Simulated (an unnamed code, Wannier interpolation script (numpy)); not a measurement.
# AgPd: cost and accuracy of the Hall conductivities

Aim: repeat the whole chain for AgPd with tighter settings, and see what each step buys.

Main program and level: unnamed code; PBE, plane waves, spinors with spin–orbit coupling; Wannier interpolation.

Report form: the programs' logs are mostly left out.

## Step 1: Starting point

Symmetry: R-3m, No. 166, trigonal system. The conventional cell has a = 2.824 Å, b = 2.824 Å, c = 13.903 Å, α = 90.00°, β = 90.00°, γ = 120.00°. Ag has 6 Ag at 2.82 Å and 6 Pd at 2.83 Å nearest. Pd has 6 Pd at 2.82 Å and 6 Ag at 2.83 Å nearest. Farther neighbours are not listed.

Structure file:

```cif
data_structure
_symmetry_space_group_name_H-M 'P 1'
_symmetry_Int_Tables_number 1
_cell_length_a 4.9128
_cell_length_b 4.9128
_cell_length_c 4.9128
_cell_angle_alpha 33.405
_cell_angle_beta 33.405
_cell_angle_gamma 33.405
_cell_volume 32.00
loop_
_atom_site_label
_atom_site_type_symbol
_atom_site_fract_x
_atom_site_fract_y
_atom_site_fract_z
_atom_site_occupancy
Ag1 Ag 0.00000 0.00000 0.00000 1
Pd2 Pd 0.50000 0.50000 0.50000 1
```

The cell is taken from the Materials Project. The cell comes from a database of computed structures and need not be a phase that has been made.

## Step 2: The state with spin–orbit coupling, the unnamed code

A spin Hall current needs spin–orbit coupling here, so the states are spinors from the start. The run fixes the density and the energy scale for the windows of the Wannier step. A path through the zone is solved too, as a test for the model.

Input file input.yaml:

```yaml
crystal:
  lattice:
    - [1.4119428162, 0.815185565, 4.6343553347]
    - [-1.4119428162, 0.815185565, 4.6343553347]
    - [0.0, -1.6303711301, 4.6343553347]
  atoms:
    - { symbol: Ag, position: [0.0, 0.0, 0.0] }
    - { symbol: Pd, position: [0.5, 0.5, 0.5] }
kpoints:
  mp_grid: { grid: [7, 7, 7] }
  band_path:
    path:
      - [0.0, 0.0, 0.0]
      - [0.5, 0.5, 0.5]
      - [0.8127060021, 0.1872939979, 0.5]
      - [0.5, -0.1872939979, 0.1872939979]
      - [0.5, 0.0, 0.0]
      - [0.0, 0.0, 0.0]
    npoints: 15
scf:
  occupations: { method: fermi_dirac, width: 0.05 }
  n_extra_bands: 17
  max_iter: 120
hamiltonian:
  xc: pbe
magnetization:
  noncollinear: true
  spin_orbit: true
output:
  write_bands: true
  eigenvalues: true
checkpoint:
  write: ck
```

On the command line:

```console
> dft run input.yaml --threads 4 --pin off --max-ram 9216MiB --backend cpu --events-out ev --progress --plain --runs-dir out
```

The job ended after 4.4 s (4 threads of Intel Xeon 6975P-C (Granite Rapids), shared host; peak memory 0.58 GiB; 16 s of CPU time).

This step gave:

- Fermi energy: 18.21 eV

The run, held to time reversal, converged; its Fermi energy lies at 18.21 eV on this program's zero.

## Step 3: Wannier functions

The dense sums are done on a tight-binding model made from this coarse mesh. The frozen window covers the Fermi energy, where the model has to be best; the outer window reaches high to give the trial orbitals states to project on.

Trial orbitals: Ag 5s, Ag 5p, Ag 4d, Pd 5s, Pd 5p and Pd 4d (36 spinor functions). The windows are counted from the Fermi energy of the run before: outer to 39.2 eV above it, frozen to 2.0 eV.

input.yaml, the sections that differ from step 2:

```yaml
kpoints:
  mp_grid: { grid: [7, 7, 7] }
checkpoint:
  read: ck
output:
  wannier:
    kmesh: [5, 5, 5]
    projections:
      - { species: Ag, l: s, shell: 5 }
      - { species: Ag, l: p, shell: 5 }
      - { species: Ag, l: d, shell: 4 }
      - { species: Pd, l: s, shell: 5 }
      - { species: Pd, l: p, shell: 5 }
      - { species: Pd, l: d, shell: 4 }
    seedname: w
    disentanglement: { window: [10.7, 57.39], frozen_window: [10.7, 20.21] }
# crystal, scf, hamiltonian, magnetization: as in step 2
```

Run time: 15 s. Hardware: 4 threads; peak memory 1.1 GiB.

The run wrote the overlaps, projections and energies for the next step.

## Step 4: Interpolation on dense meshes

The spin Berry curvature peaks sharply where spin–orbit coupling splits states near the Fermi energy, so the sum is repeated on finer meshes, and a temperature smooths the occupation step.

A script picks the subspace from the projections, lowers the spread by a short descent, and takes spin and orbital operators from the orthonormalised projections. Pairs of states closer than 0.02 eV are damped in the spin and orbital sums (the key broadening serves the optics alone). Meshes are rounded to multiples of the Wannier mesh, and the results are averaged over the point group, which imposes its zeros and equalities. The tops of the windows are set anew from the energies on the Wannier mesh. 

Input file berry.in:

```
seed = w
model = projections
fermi_energy = 18.20930
temperature = 100
threads = 4
electrons = 21
meshes = 15 15 15  35 35 35  50 50 50
reduce_mesh = true
outer_window = 10.7 55.35
frozen_window = 10.7 20.21
subspace_iterations = 15
spread_steps = 150
start = atomic
broadening = 0.2
bands_file = bands.tsv
path = 0 0 0  0.5 0.5 0.5  0.812706 0.187294 0.5  0.5 -0.187294 0.187294  0.5 0 -0  0 0 0
check_window = 1.5
```

On the command line:

```console
> python berry.py berry.in
```

Wall time 35 s (4 threads); peak memory 0.6 GiB; 86 s of CPU time.

Counting electrons on the dense mesh moves the Fermi energy by -148 meV from the typed one; the mesh and smearing of the self-consistent run and the miss of the model all enter. All sums of the script use the moved value.

The model follows the run's bands within 1.5 eV of the Fermi energy to 13 meV r.m.s. and 71 meV at worst, inside the 50 and 400 meV that were set as limits.

On the meshes from coarse to fine the spin Hall component z:xy at 100 K reads 716, 1187 and 1060 (hbar/e) S/cm. The last step changes it by about 12 %, so the sum is not converged.

T = 100 K, mesh [50, 50, 50]. The spin Hall conductivity by shift of the Fermi energy, zero at the neutral filling; values in (hbar/e) S/cm:

```csv
shift of the Fermi energy (eV),z:xy,x:yz,y:zx
-1.50,-13.5,114,229
-1.35,-24.4,352,282
-1.20,-180,468,403
-1.05,44.3,676,600
-0.95,400,709,624
-0.80,824,1031,898
-0.65,1112,830,815
-0.50,1008,534,545
-0.35,950,467,457
-0.20,1195,439,418
-0.05,1037,415,397
0.00,1060,425,403
0.05,957,428,406
0.20,545,504,494
0.35,369,285,283
0.50,275,240,240
0.65,214,204,205
0.80,176,170,171
0.95,148,155,156
1.05,134,139,140
1.20,117,127,128
1.35,104,116,117
1.50,92.8,106,106
```

## Step 5: SCF on spinors, the unnamed code

The chain is run anew with the self-consistent mesh, the Wannier mesh and the top of the frozen window raised together, so their effects aren't told apart.

input.yaml, the sections that differ from step 3:

```yaml
kpoints:
  mp_grid: { grid: [9, 9, 9] }
  band_path:
    path:
      - [0.0, 0.0, 0.0]
      - [0.5, 0.5, 0.5]
      - [0.8127060021, 0.1872939979, 0.5]
      - [0.5, -0.1872939979, 0.1872939979]
      - [0.5, 0.0, 0.0]
      - [0.0, 0.0, 0.0]
    npoints: 15
output:
  write_bands: true
  eigenvalues: true
checkpoint:
  write: ck
# crystal, scf, hamiltonian, magnetization: as in step 3
```

On the command line:

```console
> dft run input.yaml --threads 4 --pin off --max-ram 9216MiB --backend cpu --events-out ev --progress --plain --runs-dir out
```

The job ended after 5.7 s (4 threads; peak memory 0.66 GiB).

This step gave:

```yaml
fermi_energy: 18.11 eV
```

The run, held to time reversal, converged; its Fermi energy lies at 18.11 eV on this program's zero.

Against the run before, the free energy moves by -15 meV an atom.

## Step 6: Overlaps and projections

The Wannier step is made anew for this run.

Trial orbitals: Ag 5s, Ag 5p, Ag 4d, Pd 5s, Pd 5p and Pd 4d (36 spinor functions). The windows are counted from the Fermi energy of the run before: outer to 39.2 eV above it, frozen to 3.0 eV.

input.yaml, the sections that differ from step 5:

```yaml
kpoints:
  mp_grid: { grid: [9, 9, 9] }
checkpoint:
  read: ck
output:
  wannier:
    kmesh: [6, 6, 6]
    projections:
      - { species: Ag, l: s, shell: 5 }
      - { species: Ag, l: p, shell: 5 }
      - { species: Ag, l: d, shell: 4 }
      - { species: Pd, l: s, shell: 5 }
      - { species: Pd, l: p, shell: 5 }
      - { species: Pd, l: d, shell: 4 }
    seedname: w
    disentanglement: { window: [10.7, 57.29], frozen_window: [10.7, 21.11] }
# crystal, scf, hamiltonian, magnetization: as in step 5
```

Elapsed: 23 s, on 4 threads; peak memory 1.5 GiB.

The run wrote the overlaps, projections and energies for the next step.

## Step 7: Interpolation on dense meshes

The script again builds its own model from the overlaps and sums it.

Input file berry.in:

```
seed = w
model = projections
fermi_energy = 18.11173
temperature = 100
threads = 4
electrons = 21
meshes = 18 18 18  36 36 36  54 54 54
reduce_mesh = true
outer_window = 10.7 55.34
frozen_window = 10.7 21.11
subspace_iterations = 15
spread_steps = 150
start = atomic
l_leaves_out = 2 5  # p shells of the metals
broadening = 0.1
bands_file = bands.tsv
path = 0 0 0  0.5 0.5 0.5  0.812706 0.187294 0.5  0.5 -0.187294 0.187294  0.5 0 -0  0 0 0
check_window = 1.5
```

On the command line:

```console
> python berry.py berry.in
```

Run time: 53 s. Hardware: 4 threads; peak memory 0.97 GiB; 2 min of CPU time.

Counting electrons on the dense mesh moves the Fermi energy by -31 meV from the typed one; the mesh and smearing of the self-consistent run and the miss of the model all enter. All sums of the script use the moved value.

The model follows the run's bands within 1.5 eV of the Fermi energy to 4.5 meV r.m.s. and 25 meV at worst, inside the 50 and 400 meV that were set as limits.

On the meshes from coarse to fine the spin Hall component z:xy at 100 K reads 765, 979 and 931 (hbar/e) S/cm. The last step changes it by about 5 %.

## Step 8: The state with spin–orbit coupling, the unnamed code

input.yaml, the sections that differ from step 6:

```yaml
kpoints:
  mp_grid: { grid: [11, 11, 11] }
  band_path:
    path:
      - [0.0, 0.0, 0.0]
      - [0.5, 0.5, 0.5]
      - [0.8127060021, 0.1872939979, 0.5]
      - [0.5, -0.1872939979, 0.1872939979]
      - [0.5, 0.0, 0.0]
      - [0.0, 0.0, 0.0]
    npoints: 15
output:
  write_bands: true
  eigenvalues: true
checkpoint:
  write: ck
# crystal, scf, hamiltonian, magnetization: as in step 6
```

On the command line:

```console
> dft run input.yaml --threads 4 --pin off --max-ram 9216MiB --backend cpu --events-out ev --progress --plain --runs-dir out
```

Elapsed: 7.5 s, on 4 threads; peak memory 0.77 GiB.

Read from the output:

- Fermi energy: 18.00 eV

The run, held to time reversal, converged; its Fermi energy lies at 18.00 eV on this program's zero.

Against the run before, the free energy moves by 6.9 meV an atom.

## Step 9: Wannier functions

Trial orbitals: Ag 5s, Ag 5p, Ag 4d, Pd 5s, Pd 5p and Pd 4d (36 spinor functions). The windows are counted from the Fermi energy of the run before: outer to 39.2 eV above it, frozen to 4.0 eV.

input.yaml, the sections that differ from step 8:

```yaml
kpoints:
  mp_grid: { grid: [11, 11, 11] }
checkpoint:
  read: ck
output:
  wannier:
    kmesh: [7, 7, 7]
    projections:
      - { species: Ag, l: s, shell: 5 }
      - { species: Ag, l: p, shell: 5 }
      - { species: Ag, l: d, shell: 4 }
      - { species: Pd, l: s, shell: 5 }
      - { species: Pd, l: p, shell: 5 }
      - { species: Pd, l: d, shell: 4 }
    seedname: w
    disentanglement: { window: [10.7, 57.18], frozen_window: [10.7, 22.0] }
# crystal, scf, hamiltonian, magnetization: as in step 8
```

It took 37 s on 4 threads; peak memory 2.2 GiB.

The run wrote the overlaps, projections and energies for the next step.

## Step 10: Berry-phase sums

Input file berry.in:

```
seed = w
model = projections
fermi_energy = 18.00056
temperature = 100
threads = 4
electrons = 21
meshes = 21 21 21  42 42 42  63 63 63
reduce_mesh = true
outer_window = 10.7 57.00
frozen_window = 10.7 22.00
subspace_iterations = 15
spread_steps = 150
start = atomic
broadening = 0.1
bands_file = bands.tsv
path = 0 0 0  0.5 0.5 0.5  0.812706 0.187294 0.5  0.5 -0.187294 0.187294  0.5 0 -0  0 0 0
check_window = 1.5
```

On the command line:

```console
> python berry.py berry.in
```

The job ended after 86 s (4 threads; peak memory 1.6 GiB).

Counting electrons on the dense mesh moves the Fermi energy by +57 meV from the typed one; the mesh and smearing of the self-consistent run and the miss of the model all enter. All sums of the script use the moved value.

The model follows the run's bands within 1.5 eV of the Fermi energy to 2.6 meV r.m.s. and 14 meV at worst, inside the 50 and 400 meV that were set as limits.

On the meshes from coarse to fine the spin Hall component z:xy at 100 K reads 758, 954 and 915 (hbar/e) S/cm. The last step changes it by about 4 %.

## Step 11: Trends

```csv
run,spin Hall conductivity ((hbar/e) S/cm),"miss along the path near the Fermi energy, r.m.s. (eV)",core-minutes
"420 eV, SCF 7×7×7, Wannier 5×5×5",1060,0.0131,3.6
"420 eV, SCF 9×9×9, Wannier 6×6×6",931,0.00454,5.5
"420 eV, SCF 11×11×11, Wannier 7×7×7",915,0.00262,8.7
```

The runs together, line z:xy. Table of spin Hall conductivity, z:xy by shift of the Fermi energy, zero at the neutral filling; values in (hbar/e) S/cm:

```csv
shift of the Fermi energy (eV),"420 eV, SCF 7×7×7, Wannier 5×5×5","420 eV, SCF 9×9×9, Wannier 6×6×6","420 eV, SCF 11×11×11, Wannier 7×7×7"
-1.50,-13.5,-77.1,-65.1
-1.40,-39.9,-47,-64.9
-1.35,-24.4,-41.8,-36.6
-1.25,-123,-113,-114
-1.20,-180,-221,-159
-1.10,-206,-85,-147
-1.00,276,368,274
-0.95,400,455,427
-0.85,664,746,692
-0.75,917,968,924
-0.70,1021,1069,1018
-0.60,1191,1150,1176
-0.55,1128,1029,1159
-0.45,946,959,1002
-0.35,950,996,955
-0.30,1037,1015,995
-0.20,1195,976,1004
-0.10,1053,1017,988
-0.05,1037,962,952
0.00,1060,931,915
0.05,957,852,872
0.10,825,766,771
0.20,545,516,549
0.30,421,398,418
0.35,369,354,371
0.45,303,288,305
0.55,252,241,251
0.60,232,223,231
0.70,200,193,200
0.75,188,181,187
0.85,166,161,166
0.95,148,144,148
1.00,141,136,141
1.10,129,124,128
1.20,117,113,117
1.25,112,108,112
1.35,104,99.8,103
1.40,99.9,96.1,98.6
1.50,92.8,88.7,91.2
```

## Step 12: Results

```yaml
spin_hall_conductivity_z_xy_420_ev_scf_7x7x7_wannier_5x5x5: 1060 (hbar/e) S/cm, in doubt
spin_hall_conductivity_z_xy_420_ev_scf_9x9x9_wannier_6x6x6: 931 (hbar/e) S/cm
spin_hall_conductivity_z_xy_420_ev_scf_11x11x11_wannier_7x7x7: 915 (hbar/e) S/cm
```

In words: From the first to the last of the runs compared the spin Hall conductivity goes from 1060 to 915 (hbar/e) S/cm, at 2.4 times the cost; the last two runs differ by about 16, less than the last mesh step of their own sums (48), so at the Fermi energy no effect of these settings is shown. In doubt for 420 eV, SCF 7×7×7, Wannier 5×5×5: the spin Hall value (not converged in the mesh). The key l_leaves_out is set in some of the runs alone, so the orbital Hall values in their logs rest on different operators. Only the intrinsic part is computed; wherever there are carriers, scattering adds side-jump and skew parts of either sign. The cell comes from a database of computed structures and need not be a phase that has been made.

[Logs and program files are shortened in this print: banners, set-up blocks, solver, clock and traceback lines can be left out without a mark of their own.]

[Logs are printed without paths, hosts, clocks, repeated set-up lines and the standing remarks that a program may print on its own settings, such as how far it seeks lower states.]

[Hosts, paths, dates, database ids (printed as entryN), source tags and the programs' standing remarks are cut or masked in the printed files.]

[Where a cell is said to come from a database of computed structures, the database is the Materials Project.]

[Lattice constants of own cells that a recipe calls measured were typed without a cited source.]
